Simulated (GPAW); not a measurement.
Planning a run of GPAW 26.7.0 on ZnS2 (Pa-3). The input:

```python
import json
import numpy as np
from gpaw.mpi import world
from gpaw import GPAW

path = [[0.000000, 0.000000, 0.000000],
    [0.000000, 0.062500, 0.000000],
    [0.000000, 0.125000, 0.000000],
    [0.000000, 0.187500, 0.000000],
    [0.000000, 0.250000, 0.000000],
    [0.000000, 0.312500, 0.000000],
    [0.000000, 0.375000, 0.000000],
    [0.000000, 0.437500, 0.000000],
    [0.000000, 0.500000, 0.000000],
    [0.062500, 0.500000, 0.000000],
    [0.125000, 0.500000, 0.000000],
    [0.187500, 0.500000, 0.000000],
    [0.250000, 0.500000, 0.000000],
    [0.312500, 0.500000, 0.000000],
    [0.375000, 0.500000, 0.000000],
    [0.437500, 0.500000, 0.000000],
    [0.500000, 0.500000, 0.000000],
    [0.437500, 0.437500, 0.000000],
    [0.375000, 0.375000, 0.000000],
    [0.312500, 0.312500, 0.000000],
    [0.250000, 0.250000, 0.000000],
    [0.187500, 0.187500, 0.000000],
    [0.125000, 0.125000, 0.000000],
    [0.062500, 0.062500, 0.000000],
    [0.000000, 0.000000, 0.000000],
    [0.062500, 0.062500, 0.062500],
    [0.125000, 0.125000, 0.125000],
    [0.187500, 0.187500, 0.187500],
    [0.250000, 0.250000, 0.250000],
    [0.312500, 0.312500, 0.312500],
    [0.375000, 0.375000, 0.375000],
    [0.437500, 0.437500, 0.437500],
    [0.500000, 0.500000, 0.500000],
    [0.437500, 0.500000, 0.437500],
    [0.375000, 0.500000, 0.375000],
    [0.312500, 0.500000, 0.312500],
    [0.250000, 0.500000, 0.250000],
    [0.187500, 0.500000, 0.187500],
    [0.125000, 0.500000, 0.125000],
    [0.062500, 0.500000, 0.062500],
    [0.000000, 0.500000, 0.000000],
    [0.500000, 0.500000, 0.500000],
    [0.500000, 0.500000, 0.437500],
    [0.500000, 0.500000, 0.375000],
    [0.500000, 0.500000, 0.312500],
    [0.500000, 0.500000, 0.250000],
    [0.500000, 0.500000, 0.187500],
    [0.500000, 0.500000, 0.125000],
    [0.500000, 0.500000, 0.062500],
    [0.500000, 0.500000, 0.000000],
    [0.500000, 0.437500, 0.000000],
    [0.500000, 0.375000, 0.000000],
    [0.500000, 0.312500, 0.000000],
    [0.500000, 0.250000, 0.000000],
    [0.500000, 0.187500, 0.000000],
    [0.500000, 0.125000, 0.000000],
    [0.500000, 0.062500, 0.000000],
    [0.500000, 0.000000, 0.000000]]
calc = GPAW('gs.gpw').fixed_density(kpts=path,
    symmetry='off',
    nbands=58,
    convergence={'bands': 54},
    txt='bands.txt')
res = {}
kpts = calc.get_ibz_k_points()
res['kpts'] = kpts
res['eigenvalues'] = [calc.get_eigenvalues(kpt=k) for k in range(len(kpts))]
res['n_electrons'] = calc.get_number_of_electrons()

if world.rank == 0:
    with open('result.json', 'w') as f:
        json.dump(res, f, default=lambda x: x.tolist())
```

```sh
mpirun -n 4 gpaw python run.py
```

**Question.** Estimate wall time and host memory on 4 MPI ranks of Arm Neoverse V1, shared host.

It took 6.9 min; on shared hardware allow 3.5 min to 14 min. Peak host memory was 1.6 GiB.

[Paths, hosts, dates, memory and timing lines, banners, echoed tables and standing remarks are left out of the program output.]

[Logs are printed without paths, hosts, clocks, repeated set-up lines and the standing remarks that a program may print on its own settings, such as how far it seeks lower states.]

[Runs of the session that timed out or met a known fault of the program may be left out.]

[Hosts, paths, dates, database ids (printed as entryN), source tags and the programs' standing remarks are cut or masked in the printed files.]
